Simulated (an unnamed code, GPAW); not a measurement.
# Energy-loss spectra of CaH2O2 (model structure) at finite momentum

What would EELS show for CaH2O2 (model structure) at finite q? The structure is a model built here, which may or may not match a known phase. The cell is first relaxed with the unnamed code.

Main program and level: GPAW 26.7.0; DFT, RPBE, plane-wave PAW (GPAW data sets), scalar-relativistic, RPA, finite momentum transfer.

This is a report of a sequence of runs, with most program output left out.

## (1) Starting point

The cell holds 5 atoms: 1 Ca, 2 O and 2 H. Its edges and angles: a = 3.444 Å, b = 3.444 Å, c = 32.502 Å, α = 90.0°, β = 90.0°, γ = 60.0°. All Mg replaced by Ca in a single layer of MgH2O2. Vacuum lies along c. The height across the vacuum is the one that the program set for its solve, not the one typed.

## (2) Relaxation

The structure was built or cut out here, so it is relaxed before any spectrum is computed.

This step: DFT, RPBE, plane-wave PAW, default files, scalar-relativistic, relaxation (unnamed code).

The input, input.yaml:

```yaml
crystal:
  lattice:
    - [3.4440059709, -5.0e-10, 0.0]
    - [1.72200299, 2.982596659, 0.0]
    - [0.0, 0.0, 19.9770838]
  atoms:
    - { symbol: Ca, position: [0.3333333333, 0.3333333333, 0.5] }
    - { symbol: O, position: [3.33333e-05, 3.33333e-05, 0.55723779] }
    - { symbol: O, position: [0.6666333333, 0.6666333333, 0.44276221] }
    - { symbol: H, position: [0.9717333333, 0.9717333333, 0.60890099] }
    - { symbol: H, position: [0.6949333333, 0.6949333333, 0.39109901] }
  periodic: [true, true, false]
kpoints:
  mp_grid: { grid: [8, 8, 1] }
scf:
  occupations: { method: fermi_dirac, width: 0.05 }
hamiltonian:
  xc: rpbe
output:
  forces: true
  stress: true
  write_density: true
  write_potential: true
  elf: true
  volumetric_format: npy
relax:
  f_tol: 0.02
  max_steps: 50
  cell: {}
```

Command:

```console
> dft run input.yaml --threads 1 --pin off --max-ram 4096MiB --backend cpu --events-out ev --progress --plain --runs-dir out
```

Wall time 47 s (1 thread of AMD EPYC 9R45, shared host); peak memory 0.61 GiB.

With the open boundary the program solves in a cell lengthened to 32.5 Å along the normal; volumes below are of that cell.

The steps of the relaxation:

| step | energy less that of the first step (eV) | largest force component (eV/Å) | volume (Å³) |
| --- | --- | --- | --- |
| 1 | 0.0000 | 3.6812 | 333.86 |
| 2 | -0.4512 | 1.1141 | 359.24 |
| 3 | -0.4815 | 0.5666 | 377.04 |
| 4 | -0.4977 | 0.0852 | 375.27 |
| 5 | -0.5000 | 0.0087 | 374.52 |
| 6* | -0.5452 | 0.0017 | 374.52 |
| 7 | -0.5469 | 0.0568 | 379.73 |
| 8 | -0.5457 | 0.1022 | 383.21 |
| 9 | -0.5461 | 0.0013 | 383.09 |
| 10* | -0.5513 | 0.0015 | 383.09 |

Relaxation steps marked * repeat the geometry before them on a plane-wave basis chosen anew for their cell, so energy and pressure can jump there.

Forces are held to the 4 operations that the run works with; a distortion that breaks them can't arise in this run.

| cell as run | before | after | change |
| --- | --- | --- | --- |
| a (Å) | 3.444 | 3.690 | +7.1 % |
| b (Å) | 3.444 | 3.690 | +7.1 % |
| γ (°) | 60.00 | 59.96 | -0.1 % |

The atoms that moved most (Å, along periodic axes as changes of fractional coordinates times the final cell, across vacuum about the mean position):

| atom | dx | dy | dz | length |
| --- | --- | --- | --- | --- |
| H4 | 0.157 | 0.091 | -0.066 | 0.193 |
| H5 | -0.157 | -0.091 | 0.066 | 0.193 |

The relaxed structure:

```
Ca O H
1.0
     3.68993    0.00130    0.00000
     1.84609    3.19492    0.00000
     0.00000    0.00000   32.50210
Ca O H
1 2 2
Direct
  0.33333 0.33333 0.30732
  0.00015 0.00015 0.34246
  0.66652 0.66652 0.27218
  0.00011 0.00011 0.37222
  0.66656 0.66656 0.24242
```

The relaxation ends with a largest force component of 0.0015 eV/Å.

## (3) Ground state

First the ground state: is it a metal or has it a gap?

This step: DFT, RPBE, plane-wave PAW (GPAW data sets), scalar-relativistic, ground state (GPAW 26.7.0).

The cell differs from the one that the last finished run ended in (c 32.502 → 19.977 Å).

The input, gs.py:

```python
from ase import Atoms
from ase.dft.bandgap import bandgap
from gpaw import GPAW, PW, FermiDirac

atoms = Atoms(['Ca', 'O', 'O', 'H', 'H'],
              cell=[[3.689931028628, 0.001303049684, 0.000000000000],
                    [1.846093993800, 3.194922481067, 0.000000000000],
                    [0.000000000000, 0.000000000000, 19.977083800000]],
              scaled_positions=[[0.333333333333, 0.333333333333, 0.500000000000],
                                [0.000148375433, 0.000148375433, 0.557171623500],
                                [0.666518291233, 0.666518291233, 0.442828376500],
                                [0.000110016733, 0.000110016733, 0.605584618400],
                                [0.666556649933, 0.666556649933, 0.394415381600]],
              pbc=[True, True, False])
atoms.calc = GPAW(mode=PW(450), xc='RPBE', kpts={'size': (7, 7, 1), 'gamma': True},
                  occupations=FermiDirac(0.05), maxiter=150, txt='gs.txt')
print('energy (eV)', atoms.get_potential_energy())
print('Fermi level (eV)', atoms.calc.get_fermi_level())
print('valence electrons', atoms.calc.get_number_of_electrons())
print('gap (eV)', bandgap(atoms.calc, output=None)[0])
print('direct gap (eV)', bandgap(atoms.calc, direct=True, output=None)[0])
atoms.calc.write('gs.gpw')
```

Command:

```console
> OMP_NUM_THREADS=1 python gs.py
```

Numbers from this step:

* energy: -25.70 eV
* Fermi energy: -2.464 eV
* gap on the k-mesh: 3.651 eV
* direct gap on the mesh: 3.651 eV
* electrons: 24

There is a gap, 3.65 eV on this mesh (points off the mesh can give less).

## (4) Bands for the response

The response needs many more empty bands than the density does.

This step: DFT, RPBE, plane-wave PAW (GPAW data sets), scalar-relativistic, bands at fixed density (GPAW 26.7.0).

The input, nscf.py:

```python
from ase.dft.bandgap import bandgap
from gpaw import GPAW, FermiDirac

calc = GPAW('gs.gpw').fixed_density(kpts={'size': (18, 18, 1), 'gamma': True}, nbands=65, convergence={'bands': 59},
                                    occupations=FermiDirac(0.001), txt='nscf.txt')
print('gap (eV)', bandgap(calc, output=None)[0])
print('direct gap (eV)', bandgap(calc, direct=True, output=None)[0])
print('top band over the Fermi level (eV)', min(calc.get_eigenvalues(kpt=k)[58] for k in range(len(calc.get_ibz_k_points()))) - calc.get_fermi_level())
calc.write('full.gpw', mode='all')
```

Command:

```console
> OMP_NUM_THREADS=1 python nscf.py
```

## (5) Loss at finite momentum

The inverse dielectric function at finite momentum is what electrons and inelastic X-rays measure.

This step: DFT, RPBE, plane-wave PAW (GPAW data sets), scalar-relativistic, RPA, finite momentum transfer (GPAW 26.7.0).

The input, eels.py:

```python
import numpy as np
from gpaw.response.df import DielectricFunction

df = DielectricFunction('full.gpw', frequencies={'type': 'nonlinear', 'domega0': 0.03, 'omega2': 8},
                        ecut=50,
                        eta=0.1,
                        nbands=59,
                        truncation='2D',
                        txt='df.txt')
for i, q_c in enumerate([[0.0555555556, 0.0000000000, 0.0000000000], [0.1111111111, 0.0000000000, 0.0000000000], [0.2222222222, 0.0000000000, 0.0000000000], [0.3333333333, 0.0000000000, 0.0000000000], [0.5000000000, 0.0000000000, 0.0000000000]]):
    df.get_eels_spectrum(xc='RPA', q_c=np.array(q_c), filename=f'eels_{i}.csv')
```

Command:

```console
> OMP_NUM_THREADS=1 python eels.py
```

Numbers from this step:

- centre of weight of the strongest loss peak in the window: 10.34 eV

The loss function −Im 1/ε(q,E) has structure finer than the step of the table below, so its rows give means over 1 eV, whole bins alone (the curve runs from 0 to 19.9 eV). Peaks (eV: height): q = 0.11 Å⁻¹ 10.4: 0.741, 14.0: 0.343; q = 0.22 Å⁻¹ 10.5: 0.565, 14.0: 0.312; q = 0.44 Å⁻¹ 10.7: 0.338, 14.2: 0.269, 19.2: 0.174; q = 0.66 Å⁻¹ 8.4: 0.115, 11.2: 0.226, 14.3: 0.221, 19.1: 0.162; q = 0.98 Å⁻¹ 8.6: 0.106, 11.3: 0.168, 14.3: 0.159, 19.3: 0.144.

The momentum lies along (0.87, -0.50, 0.00); shown as far as the bands summed reach, 20 eV; for a sheet the height is as the program scales it. Table of loss function −Im 1/ε(q,E) by energy loss; means over each step:

| energy loss (eV) | q = 0.11 Å⁻¹ | q = 0.22 Å⁻¹ | q = 0.44 Å⁻¹ | q = 0.66 Å⁻¹ | q = 0.98 Å⁻¹ |
| --- | --- | --- | --- | --- | --- |
| 1 | 6.8e-4 | 4.8e-4 | 3.1e-4 | 2.2e-4 | 1.5e-4 |
| 2 | 0.00169 | 0.00119 | 7.3e-4 | 5.1e-4 | 3.3e-4 |
| 3 | 0.00572 | 0.00350 | 0.00171 | 0.00104 | 6.1e-4 |
| 4 | 0.0680 | 0.0454 | 0.0221 | 0.00620 | 0.00225 |
| 5 | 0.0778 | 0.0563 | 0.0416 | 0.0361 | 0.0161 |
| 6 | 0.0758 | 0.0522 | 0.0359 | 0.0299 | 0.0241 |
| 7 | 0.149 | 0.0926 | 0.0506 | 0.0337 | 0.0250 |
| 8 | 0.276 | 0.186 | 0.119 | 0.0881 | 0.0565 |
| 9 | 0.271 | 0.183 | 0.115 | 0.0898 | 0.0751 |
| 10 | 0.515 | 0.331 | 0.176 | 0.110 | 0.0641 |
| 11 | 0.401 | 0.379 | 0.282 | 0.212 | 0.135 |
| 12 | 0.282 | 0.267 | 0.224 | 0.184 | 0.129 |
| 13 | 0.237 | 0.213 | 0.172 | 0.144 | 0.113 |
| 14 | 0.291 | 0.273 | 0.221 | 0.175 | 0.124 |
| 15 | 0.216 | 0.220 | 0.206 | 0.180 | 0.138 |
| 16 | 0.174 | 0.178 | 0.171 | 0.156 | 0.127 |
| 17 | 0.158 | 0.155 | 0.145 | 0.135 | 0.112 |
| 18 | 0.163 | 0.156 | 0.141 | 0.125 | 0.104 |
| 19 | 0.180 | 0.178 | 0.167 | 0.156 | 0.136 |

## (6) Outcome

| Property | Result |
| --- | --- |
| centre of weight of the strongest loss peak in the window (loss at finite momentum, q = 0.11 per Å) | 10.3 eV |

In words: At q = 0.11 Å⁻¹ the loss function has distinct maxima near 8.1 eV, 10.4 eV, 13.9 eV and 18.8 eV. Heights and fine structure depend on the k-mesh and the broadening typed. The window ends at 20 eV, and stronger loss can lie above it. Excitons are missing, and the RPBE gap sets the onset of loss too low as a rule.

[Machine, clock and banner lines and Python warnings are left out of the logs.]

[Logs are printed without paths, hosts, clocks, repeated set-up lines and the standing remarks that a program may print on its own settings, such as how far it seeks lower states.]

[Hosts, paths, dates, database ids (printed as entryN), source tags and the programs' standing remarks are cut or masked in the printed files.]
